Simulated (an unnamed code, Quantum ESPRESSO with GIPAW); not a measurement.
## LiHF2: NMR parameters from first principles

Aim: the magnetic shielding tensor of every site in LiHF2 and the field gradients at its nuclei.

Method: DFT, PBEsol, plane-wave PAW (pslibrary 1.0.0 recipes), scalar-relativistic, GIPAW; a patched development version of the program, in Quantum ESPRESSO with GIPAW 8.0dev (patched build).

### 1. Set-up

It takes space group R-3m (No. 166, trigonal). Conventional cell: a = 2.934 Å, b = 2.934 Å, c = 13.100 Å, α = 90.00°, β = 90.00°, γ = 120.00°. F has 1 H at 1.14 Å and 3 Li at 1.99 Å nearest. Nearest to Li lie 6 F at 1.99 Å. H has 2 F at 1.14 Å nearest. Farther neighbours and most contacts between anions are not listed.

The cell is a computed entry of the Materials Project; it need not be the form that is stable at ambient conditions.

This structure had its atoms relaxed beforehand (DFT, PBEsol, plane-wave PAW (pslibrary 1.0.0 recipes), Quantum ESPRESSO with GIPAW), starting from the database entry, since shieldings follow bond lengths closely.

### 2. Self-consistent run

First the ground state. The response equations take the occupied wavefunctions as exact, so conv_thr is set much tighter than for an energy. No empty states are asked for: the response is solved without them. The mesh has a spacing of 0.42 Å⁻¹ at most. The PAW files were made with ld1.x from the pslibrary 1.0.0 recipes, with GIPAW reconstruction switched on (the recipe of F slightly mended, as the packaged one fails to give a sound file).

scf.in reads:

```
&control
  calculation = 'scf'
  prefix = 'x'
  outdir = './tmp/'
  pseudo_dir = './'
/
&system
  ibrav = 0
  nat = 4
  ntyp = 3
  ecutwfc = 55
  ecutrho = 330
  nbnd = 9
/
&electrons
  conv_thr = 1.0d-10
  mixing_beta = 0.7
  electron_maxstep = 100
/
ATOMIC_SPECIES
  F 18.998 F.pbesol-n-kjpaw_psl.1.0.0-gipaw.UPF
  Li 6.940 Li.pbesol-sl-kjpaw_psl.1.0.0-gipaw.UPF
  H 1.008 H.pbesol-kjpaw_psl.1.0.0-gipaw.UPF
CELL_PARAMETERS angstrom
  1.46698359 0.84696337 4.36668872
  -1.46698359 0.84696337 4.36668872
  0.00000000 -1.69392674 4.36668872
ATOMIC_POSITIONS crystal
  F 0.58696010 0.58696010 0.58696010
  F 0.41303990 0.41303990 0.41303990
  Li 0.00000000 -0.00000000 0.00000000
  H 0.50000000 0.50000000 0.50000000
K_POINTS automatic
  6 6 6 0 0 0
```

Run with:

```bash
> mpirun -np 4 pw.x -nk 4 -in scf.in > scf.out
```

The log of the run:

```text
using ibrav=0 with symmetry is DISCOURAGED, use correct ibrav instead

     bravais-lattice index     =            0
     lattice parameter (alat)  =       8.8510  a.u.
     unit-cell volume          =     219.6797 (a.u.)^3
     number of atoms/cell      =            4
     number of atomic types    =            3
     number of electrons       =        18.00
     number of Kohn-Sham states=            9
     kinetic-energy cutoff     =      55.0000  Ry
     charge density cutoff     =     330.0000  Ry
     scf convergence threshold =      1.0E-10
     mixing beta               =       0.7000
     number of iterations used =            8  plain     mixing
     Exchange-correlation= SLA-PW-PSX-PSC
                           (   1   4  10   8   0   0   0)
[...]
F                 7.00    18.99800     F ( 1.00)
     Li                3.00     6.94000     Li( 1.00)
     H                 1.00     1.00800     H ( 1.00)

     12 Sym. Ops., with inversion, found
[...]
number of k points=    32
[...]
Dense  grid:    22163 G-vectors     FFT dimensions: (  54,  54,  54)

     Smooth grid:    12057 G-vectors     FFT dimensions: (  45,  45,  45)

     Check: negative core charge=   -0.000003

     Initial potential from superposition of free atoms

     starting charge      17.9952, renormalised to      18.0000
     Starting wfcs are   14 randomized atomic wfcs

     Self-consistent Calculation

     iteration #  1     ecut=    55.00 Ry     beta= 0.70
     Davidson diagonalization with overlap
     ethr =  1.00E-02,  avg # of iterations =  2.0

     total energy              =    -133.86513876 Ry
     estimated scf accuracy    <       0.26693108 Ry

     iteration #  2     ecut=    55.00 Ry     beta= 0.70
     Davidson diagonalization with overlap
     ethr =  1.48E-03,  avg # of iterations =  3.0

     total energy              =    -133.94820588 Ry
     estimated scf accuracy    <       0.16261375 Ry

     iteration #  3     ecut=    55.00 Ry     beta= 0.70
     Davidson diagonalization with overlap
     ethr =  9.03E-04,  avg # of iterations =  2.0

     total energy              =    -133.97966401 Ry
     estimated scf accuracy    <       0.00134903 Ry

[...]
total energy              =    -133.98086845 Ry
[...]
iteration #  9     ecut=    55.00 Ry     beta= 0.70
     Davidson diagonalization with overlap
     ethr =  4.36E-10,  avg # of iterations =  2.0

     total energy              =    -133.98086846 Ry
     estimated scf accuracy    <          6.4E-09 Ry

     iteration # 10     ecut=    55.00 Ry     beta= 0.70
     Davidson diagonalization with overlap
     ethr =  3.57E-11,  avg # of iterations =  3.3

     End of self-consistent calculation
     [one-electron energies left out]

!    total energy              =    -133.98086846 Ry
     total all-electron energy =      -414.836947 Ry
     estimated scf accuracy    <          3.6E-11 Ry

     The total energy is the sum of the following terms:
     one-electron contribution =     -57.60792161 Ry
     hartree contribution      =      36.88423549 Ry
     xc contribution           =     -23.24996597 Ry
     ewald contribution        =     -68.66790197 Ry
     one-center paw contrib.   =     -21.33931440 Ry

     convergence has been achieved in  10 iterations
[...]
JOB DONE.
```

It converged in 10 cycles to an estimated accuracy of 4e-11 Ry, on 32 irreducible k-points.

### 3. GIPAW: job nmr

The job finds the current that a weak uniform field induces (applied as a long wave, q_gipaw) and the field that this current makes at each nucleus. On atoms with p or d valence electrons much of the paramagnetic part arises close to the nucleus, where the PAW partial waves rebuild the true states. pawproj makes the reconstruction use the PAW data sets' own projectors.

nmr.in reads:

```
&inputgipaw
  job = 'nmr'
  prefix = 'x'
  tmp_dir = './tmp/'
  restart_mode = 'from_scratch'
  verbosity = 'low'
  q_gipaw = 0.01
  spline_ps = .true.
  conv_threshold = 1.0d-11
  use_nmr_macroscopic_shape = .false.
  pawproj(1) = .true.
  pawproj(2) = .true.
  pawproj(3) = .true.
/
```

Run with:

```bash
> mpirun -np 4 gipaw.x -in nmr.in > nmr.out
```

The log of the run:

```text
[banner, memory and clock lines left out]
[a note of our patched build left out]

     Parallelizing q-star over 1 images

     IMPORTANT: XC functional enforced from input :
     Exchange-correlation= PBESOL
                           (   1   4  10   8   0   0   0)
     Any further DFT definition will be discarded
     Please, verify this is what you really want

     Check: negative core charge=   -0.000003
[...]
projs nearly linearly dependent: l=0  n1,n2= 1, 2  s=  0.99970544
[...]
WARNING: some symmetry operations do not permute x, y and z, so the susceptibility and the shape term are
     wrong: all shieldings move alike (in wurtzite BN nosym gave 13 and 6 ppm more at 3 and 6 points an axis).
     Run pw.x with nosym, and raise the mesh until the susceptibility stays

     alpha_pv=     79.6675 eV

     spline_ps is .false., expect some extrapolation errors

     q-space interpolation up to    66.00 Rydberg

     GIPAW job: nmr
     NMR macroscopic correction: no
[...]
Computing the magnetic susceptibility     isolve=0    ethr=  0.1000E-10
     Starting from scratch
     k-point #    1 of    32      pool #  1
[...]
End of magnetic susceptibility calculation

     f-sum rule (1st term):
           -14.1469          0.0000         -0.0000
             0.0000        -14.1469          0.0000
             0.0000         -0.0000        -14.1900

     f-sum rule (2nd term):
            -0.7217          0.0000          0.0000
             0.0000         -0.7217         -0.0000
            -0.0000         -0.0000         -0.6783

     f-sum rule (should be   -14.8635):
           -14.8687          0.0000         -0.0000
             0.0000        -14.8687          0.0000
             0.0000         -0.0000        -14.8684

[... susceptibilities left out ...]
     Contributions to the NMR chemical shifts: -------------------------------

     Macroscopic shape contribution in ppm:                    0.00
             0.0000          0.0000          0.0000
             0.0000          0.0000          0.0000
             0.0000          0.0000          0.0000

     Core contribution in ppm:

     Atom  1  F   pos: ( -0.000000  0.000000  1.641685)  core sigma:         305.83
     Atom  2  F   pos: (  0.000000 -0.000000  1.155243)  core sigma:         305.83
     Atom  3  Li  pos: (  0.000000  0.000000  0.000000)  core sigma:           0.00
     Atom  4  H   pos: (  0.000000  0.000000  1.398464)  core sigma:           0.00

     Bare contribution in ppm:

     Atom  1  F   pos: ( -0.000000  0.000000  1.641685)  bare sigma:          97.57
[...]
Atom  2  F   pos: (  0.000000 -0.000000  1.155243)  bare sigma:          97.57
[...]
Atom  3  Li  pos: (  0.000000  0.000000  0.000000)  bare sigma:          12.66
[...]
Atom  4  H   pos: (  0.000000  0.000000  1.398464)  bare sigma:           5.19
[...]
Diamagnetic contribution in ppm:

     Atom  1  F   pos: ( -0.000000  0.000000  1.641685)  dia sigma:          43.46
[...]
Atom  2  F   pos: (  0.000000 -0.000000  1.155243)  dia sigma:          43.46
[...]
Atom  3  Li  pos: (  0.000000  0.000000  0.000000)  dia sigma:          70.10
[...]
Atom  4  H   pos: (  0.000000  0.000000  1.398464)  dia sigma:           0.71
[...]
Paramagnetic contribution in ppm:

     Atom  1  F   pos: ( -0.000000  0.000000  1.641685)  para sigma:         183.39
[...]
Atom  2  F   pos: (  0.000000 -0.000000  1.155243)  para sigma:         183.39
[...]
Atom  3  Li  pos: (  0.000000  0.000000  0.000000)  para sigma:          -1.50
[...]
Atom  4  H   pos: (  0.000000  0.000000  1.398464)  para sigma:           0.00
[...]
Paramagnetic US occ-occ contribution in ppm:

     Atom  1  F   pos: ( -0.000000  0.000000  1.641685)  para_oo sigma:          -1.24
[...]
Atom  2  F   pos: (  0.000000 -0.000000  1.155243)  para_oo sigma:          -1.24
[...]
Atom  3  Li  pos: (  0.000000  0.000000  0.000000)  para_oo sigma:          -0.01
[...]
Atom  4  H   pos: (  0.000000  0.000000  1.398464)  para_oo sigma:           0.00
[...]
Paramagnetic US L_R Q_R contribution in ppm:

     Atom  1  F   pos: ( -0.000000  0.000000  1.641685)  para_lq sigma:        -298.76
[...]
Atom  2  F   pos: (  0.000000 -0.000000  1.155243)  para_lq sigma:        -298.76
[...]
Atom  3  Li  pos: (  0.000000  0.000000  0.000000)  para_lq sigma:          -0.20
[...]
Atom  4  H   pos: (  0.000000  0.000000  1.398464)  para_lq sigma:           0.00
[...]
Total NMR chemical shifts in ppm: ---------------------------------------
     (adopting the Simpson convention for anisotropy and asymmetry)-----------

     Atom  1  F   pos: ( -0.000000  0.000000  1.641685)  Total sigma:         330.24
           294.6757         -0.0000         -0.0000
            -0.0000        294.6757         -0.0000
             0.0000         -0.0000        401.3568

     F       1    anisotropy:    106.68    eta:    0.0000
[...]
Atom  2  F   pos: (  0.000000 -0.000000  1.155243)  Total sigma:         330.24
[... its tensor is left out ...]
     Atom  3  Li  pos: (  0.000000  0.000000  0.000000)  Total sigma:          81.05
            81.9065         -0.0000          0.0000
            -0.0000         81.9065          0.0000
            -0.0000          0.0000         79.3461

     Li      3    anisotropy:     -2.56    eta:    0.0000
[...]
Atom  4  H   pos: (  0.000000  0.000000  1.398464)  Total sigma:           5.90
            -9.6064          0.0000         -0.0000
            -0.0000         -9.6064         -0.0000
            -0.0000         -0.0000         36.9008

     H       4    anisotropy:     46.51    eta:    0.0000
[...]
```

The f-sum rule is met to 0.0052 of 14.9 (0.03 %). Converged shieldings require that this miss be small, but a small miss does not prove them. gipaw.x warns that with these symmetry operations the susceptibility and the shape term are unreliable; the other terms are not touched.

From the symmetric part of each tensor, with principal values σ11 ≤ σ22 ≤ σ33: σ_iso is their mean, the span is σ33 − σ11 and the skew 3(σ_iso − σ22)/span. (gipaw.x prints an anisotropy in another convention.)

| site | atom no. | atoms in cell | σ_iso (ppm) | span (ppm) | skew |
| --- | --- | --- | --- | --- | --- |
| F | 1 | 2 | 330.2 | 106.7 | 1.00 |
| Li | 3 | 1 | 81.05 | 2.56 | -1.00 |
| H | 4 | 1 | 5.90 | 46.51 | 1.00 |

The macroscopic shape term is switched off. For a spherical sample the valence susceptibility of this run would add about 7 ppm to every site, a rough estimate, since the susceptibility converges slowly and lacks part of the PAW terms, above all in hexagonal and trigonal cells. Differences within the crystal don't depend on it, but shieldings of different compounds can't be compared to better than a few ppm without it.

An axis of order three or more runs through F, Li and H, so two principal values coincide and the skew is ±1. In this run the largest span is that of F (site symmetry 3m), with principal values 294.7, 294.7 and 401.4 ppm. On F the most shielded direction lies along its short bond to H: a field along the bond can't mix the bonding orbital with those across it, so the paramagnetic term is smallest there.

How the isotropic values are made up (ppm). The core part is that of the free atom's core; bare is the current of the smooth valence states; the last two are what the PAW spheres add to the diamagnetic and the paramagnetic current:

| site | core | bare | reconstruction, dia | reconstruction, para |
| --- | --- | --- | --- | --- |
| F | 305.8 | 97.6 | 43.5 | -116.6 |
| Li | 0.0 | 12.7 | 70.1 | -1.7 |
| H | 0.0 | 5.2 | 0.7 | 0.0 |

### 4. Quadrupolar couplings

2H has a quadrupole moment, which couples to the field gradient and broadens the lines. The gradient is a property of the ground-state density and needs no response; it is taken from a second code that counts the whole PAW charge. C_Q = eQV_zz/h, with Q = 0.00285783 barn for 2H.

This step: DFT, PBEsol, plane-wave PAW, default files (PAW set soft_2), scalar-relativistic, field gradients (unnamed code), on the same atoms.

input.yaml reads:

```yaml
crystal:
  lattice:
    - [1.4669835874, 0.8469633691, 4.3666887241]
    - [-1.4669835874, 0.8469633691, 4.3666887241]
    - [0.0, -1.6939267382, 4.3666887241]
  atoms:
    - { symbol: F, position: [0.5869601, 0.5869601, 0.5869601] }
    - { symbol: F, position: [0.4130399, 0.4130399, 0.4130399] }
    - { symbol: Li, position: [0.0, 0.0, 0.0] }
    - { symbol: H, position: [0.5, 0.5, 0.5] }
kpoints:
  mp_grid: { grid: [7, 7, 7] }
scf:
  occupations: { method: fixed }
hamiltonian:
  xc: pbesol
  pseudopotentials: { kind: paw, frozen_core: stored }
output:
  forces: false
  stress: false
  efg: { quadrupole_moments_barn: { Li: -0.0401, H: 0.00285783 } }
  write_density: true
  write_potential: true
  elf: true
  volumetric_format: npy
```

Run with:

```bash
> dft run input.yaml --threads 4 --pin off --max-ram 8192MiB --backend cpu --events-out ev --progress --plain --runs-dir out
```

The log of the run:

```text
[... set-up, SCF cycles and energies left out ...]
--- PAW observables at the nuclei: V_zz in 10²¹ V/m², potentials from the cell's mean, atoms counted from 1 ---
  atom   1  F  V_zz =   +10.377958   η = 0.0000   by run symmetry: allowed
  atom   2  F  V_zz =   +10.377958   η = 0.0000   by run symmetry: allowed
  atom   3  Li V_zz =    +0.001573   η = 0.0000   by run symmetry: allowed   C_q = -0.0015 MHz
  atom   4  H  V_zz =    +1.033887   η = 0.0000   by run symmetry: allowed   C_q = +0.0714 MHz
--- Band table (eV; the first three rows and the last of 44) ---
  k-point 0: bands = ["-40.6426", "-21.8328", "-20.3560", "-6.6101", "-1.2280", "-1.2280", "-1.1120", "-1.0362", "-1.0362", "7.4575", "12.2309", "16.2515", "17.7006"]
  k-point 1: bands = ["-40.6364", "-21.7723", "-20.3275", "-6.5122", "-1.7490", "-1.3417", "-1.3062", "-1.1082", "-1.0813", "8.0617", "12.8725", "16.0259", "17.3845"]
  k-point 2: bands = ["-40.6223", "-21.6309", "-20.2649", "-6.2919", "-2.6650", "-1.8902", "-1.4662", "-1.2796", "-1.2164", "9.3831", "14.1963", "15.0980", "17.0160"]
  k-point 43: bands = ["-40.6361", "-21.5339", "-20.6526", "-5.4791", "-2.6501", "-1.8480", "-1.5203", "-1.0585", "-0.8778", "9.0125", "11.9954", "15.2274", "18.0632"]

[the lines on potentials at the nuclei are left out]
```

The job ended after 0.56 s (4 threads; peak memory 0.28 GiB).

### 5. From shieldings to shifts

A shielding is counted from the bare nucleus and a shift from a reference compound, with the opposite sign. A fitted line does better than one reference, as its slope takes up part of the functional's error. For ¹H and ⁷Li, with little paramagnetic shielding, slope and scatter come mostly from geometry, vibration and the shape term.

Reference lines, from the same functional and files: 7Li: δ = (87.45 − σ), zero at aqueous Li+, fitted to 8 measured values, from Li2CO3, Li2O, Li2S, Li2Si2O5, LiBr, LiCl, LiF and LiPF6, with a scatter of 0.96 ppm r.m.s., with σ taken with the shape term of a sphere (6.7 ppm here); 1H: δ = (29.71 − σ) / 1.204, zero at TMS, fitted to 11 measured values, from Ca(BH4)2, Ca(OH)2, CsH2PO4, LiBH4, LiH, MgH2, NaH, NaOH and NH4H2PO4, with a scatter of 0.61 ppm r.m.s., with σ taken with the shape term of a sphere (6.7 ppm here). Kinds of site that fitted badly were split off after the misses were seen, so the scatter is that of the points kept.

Covalently bonded atoms count as neighbours within 1.18 times the sum of their radii. Otherwise a cation's neighbours lie within 1.2 times its shortest bond (1.3 for large cations, each anion's radius taken off where they differ), and an anion's are the cations that count it.

| site | atom no. | atoms in cell | surroundings | bonds (Å) | δ_iso (ppm) | C_Q (MHz) | η_Q |
| --- | --- | --- | --- | --- | --- | --- | --- |
| F | 1 | 2 | bound to H and 3 Li | 1.14 to 1.99 | - | - | - |
| Li | 3 | 1 | LiF6 | 1.990 | -0.27 | -0.002 | 0.00 |
| H | 4 | 1 | centred between two F | 1.139 | 14.24 | 0.071 | 0.00 |

Simulated spectrum, 7Li fast MAS, 9.4 T (155.6 MHz), lines broadened by 0.5 ppm; rigid lattice, with dipolar and J couplings and satellite transitions left out: a single narrow line at -0.27 ppm.

Simulated spectrum: 1H MAS at 40 kHz, 23.5 T (1000.6 MHz), lines broadened by 0.5 ppm; rigid lattice, with dipolar and J couplings left out. Its lines over 1.5 % of the strongest:

| δ (ppm) | area |
| --- | --- |
| 54.21 | 0.03 |
| 14.24 | 1.00 |
| -25.74 | 0.03 |

Spinning sidebands lie 40.0 ppm apart.

### 6. Other settings and structures

Each row names what was changed: another q tests the long-wave limit; GIPAW's default projectors test the reconstruction; the other centring of the mesh tests the sampling; another mesh tests the sampling of the zone.

Changes of σ_iso (ppm) against the run above (PBEsol, cutoffs 55 and 330 Ry, mesh 6×6×6).

| run | f-sum miss | F | Li | H |
| --- | --- | --- | --- | --- |
| q_gipaw 0.03 | 0.0052 | -0.1 | +0.01 | -0.00 |
| GIPAW's own projectors | 0.0052 | -0.5 | +0.01 | -0.00 |
| mesh shifted | 0.0051 | -0.0 | -0.00 | -0.00 |
| mesh 8×8×8 | 0.0050 | +0.0 | -0.00 | +0.00 |

The largest move is -0.5 ppm, on F, from GIPAW's own projectors.

### 7. What came out

```
7Li shift                        : -0.27 ppm
1H shift                         : 14.24 ppm
2H size of C_Q                   : 0.071 MHz
19F shielding without shape term : 330.2 ppm
```

**Reading.** 7Li has one site (LiF6), with isotropic shift -0.27 ppm. 1H has one site (centred between two F), with isotropic shift 14.24 ppm. Going to mesh 8×8×8 changes no isotropic shielding by more than 0.033 ppm, so the main run is converged in that respect. A higher cutoff was not carried through on these files. Hydrogen's values are less sure: spans of ¹H carry errors of some ppm on PAW files, the bulk susceptibility matters on its narrow scale, and it is treated as a fixed classical nucleus at 0 K. This build of gipaw.x prints that it is not audited and that its numbers are no references by themselves. It also reports spline_ps as false although the input sets it; why was not traced. The field gradients use PAW files made for PBE. The sphere term behind these shifts is unreliable in hexagonal and trigonal cells, by up to a few ppm.

[Banner, clock, file and message-heading lines were taken out of the pw.x and gipaw.x logs.]

[Logs are printed without paths, hosts, clocks, repeated set-up lines and the standing remarks that a program may print on its own settings, such as how far it seeks lower states.]

[Hosts, paths, dates, database ids (printed as entryN), source tags and the programs' standing remarks are cut or masked in the printed files.]

[Where no reference line passes its bar on scatter, no shift is given, so a measured shift of this compound may stand uncompared.]
